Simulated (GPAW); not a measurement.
Planning a run of GPAW 26.7.0 on SrTiO3 (Tausonite). The input:

```python
import json
import numpy as np
from gpaw.mpi import world
from gpaw.response.g0w0 import G0W0

gw = G0W0('full.gpw',
    filename='gw',
    kpts=[0, 9],
    bands=(18, 22),
    ecut=175,
    nbands=313,
    integrate_gamma='WS',
    frequencies={'type': 'nonlinear', 'domega0': 0.6, 'omega2': 30.0},
    eta=0.05,
    nblocksmax=True)
gw.calculate()
res = {mode: {k: v for k, v in r.items() if k != 'sigma_eskwn'}
       for mode, r in gw.all_results.items()}

if world.rank == 0:
    with open('result.json', 'w') as f:
        json.dump(res, f, default=lambda x: x.tolist())
```

```sh
mpirun -n 4 gpaw python run.py
```

The stored states that it reads are on a 4×4×4 mesh. Symmetry: Pm-3m, No. 221, cubic system. Conventional cell: a = 3.905 Å, b = 3.905 Å, c = 3.905 Å, α = 90.00°, β = 90.00°, γ = 90.00°. Nearest to Sr lie 12 O at 2.76 Å. Nearest to Ti lie 6 O at 1.95 Å. Nearest to O lie 2 Ti at 1.95 Å and 4 Sr at 2.76 Å. Farther neighbours and most contacts between anions are not listed.

Estimate wall time and host memory on 4 MPI ranks of Intel Xeon Platinum 8559C (Emerald Rapids), shared host.

It took 3.3 min; on shared hardware allow 1.7 min to 6.7 min. Peak host memory was 2.0 GiB.

The screening grows as filled bands × empty bands × pairs of k points, times the square of the screening basis for the matrix.

[Paths, hosts, dates, memory and timing lines, banners, echoed tables and standing remarks are left out of the program output.]

[Logs are printed without paths, hosts, clocks, repeated set-up lines and the standing remarks that a program may print on its own settings, such as how far it seeks lower states.]

[Runs of the session that timed out or met a known fault of the program may be left out.]

[Hosts, paths, dates, database ids (printed as entryN), source tags and the programs' standing remarks are cut or masked in the printed files.]
